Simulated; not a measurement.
# Static equation of state of I-4 (COD entry) Al2CdS4, size series (112 atoms)

The cell holds 112 atoms: 32 Al, 16 Cd and 64 S. Its edges and angles: a = 11.290 Å, b = 11.287 Å, c = 20.514 Å, α = 90.0°, β = 90.0°, γ = 90.0°. It derives from Al2CdS4 (I-4, COD entry), repeated 2×2×2. The starting structure: I-4 (COD entry) Al2CdS4 (cell 5.564, 5.564, 10.32, 90, 90, 90), 2 x 2 x 2 conventional cells; every coordinate displaced by a Gaussian of 0.08 Å.

Calculated with an electronic-structure code: Kohn-Sham DFT, PBE, PAW (set soft_1), plane waves; cutoff 420 eV, Γ point, gaussian smearing of 0.05 eV. Cell and atoms were relaxed first, to V0 = 23.341 Å³ an atom at a residual P0 = 0.004 GPa. The cell was then scaled evenly, and the atoms were relaxed at each volume.

| volume (Å³/atom) | pressure (GPa) |
| --- | --- |
| 21.007 | 4.959 |
| 21.940 | ? |
| 22.641 | 1.240 |
| 24.041 | -1.100 |
| 24.741 | -2.079 |

**Question.** Fit the third-order Birch–Murnaghan equation to the rows given and interpolate to the withheld row.

**Working.**

Take the Eulerian strain f = ½[(V0/V)^(2/3) − 1] and the normalised pressure F = (P − P0) / [3f(1 + 2f)^(5/2)]. The third-order Birch–Murnaghan equation is then the line F = B0 + (3/2)B0(B′ − 4) f, so u = f and v = F.

```
      u = f  v = F (GPa)
  0.0363831      38.0879
  0.0102569      38.1907
-0.00975639      39.6146
 -0.0190505      40.1682
```

With n = 4: mean u = 0.00445829, mean v = 39.0153, Σ(u − ū)² = 0.0018075, Σ(u − ū)(v − v̄) = -0.070012. Slope b = -0.070012 / 0.0018075 = -38.733; intercept a = v̄ − b ū = 39.188.

So B0 = a = 39.2 GPa and B′ = 4 + 2b/(3a) = 3.34. At the withheld volume f = 0.02106, F = a + b f = 38.37 GPa, and P = P0 + 3f(1 + 2f)^(5/2) F.

Prediction at 21.940: 2.691 GPa. The run gave 2.677 GPa, so the fit is high by 0.014 GPa (0.53 % of the value).

B′ = 3.3 lies in the range of 3 to 6 that is common for dense crystals. Among the rows given, the largest miss of the fit is at 21.007, by 0.040 GPa (0.57 % of the range of the table).

Limits: Static cells at zero temperature; the cell shape is held. The program notes that the SCF threshold of these relaxations is loose for the stress. Only the Γ point is sampled, in a cell whose shortest periodic width is 11 Å.

Wall times in the study that this comes from, which may hold more runs than are used here (PBE, Al2CdS4, 112 atoms, k-mesh 1×1×1, cutoff 420 eV), all on 4 threads of Arm Neoverse V1, shared host:

| run | runs | wall time |
| --- | --- | --- |
| SCF and DOS | 1 | 68 s |
| relaxation of atoms | 5 | 2.2 to 2.5 min each |

[Logs are printed without paths, hosts, clocks, repeated set-up lines and the standing remarks that a program may print on its own settings, such as how far it seeks lower states.]

[Hosts, paths, dates, database ids (printed as entryN), source tags and the programs' standing remarks are cut or masked in the printed files.]
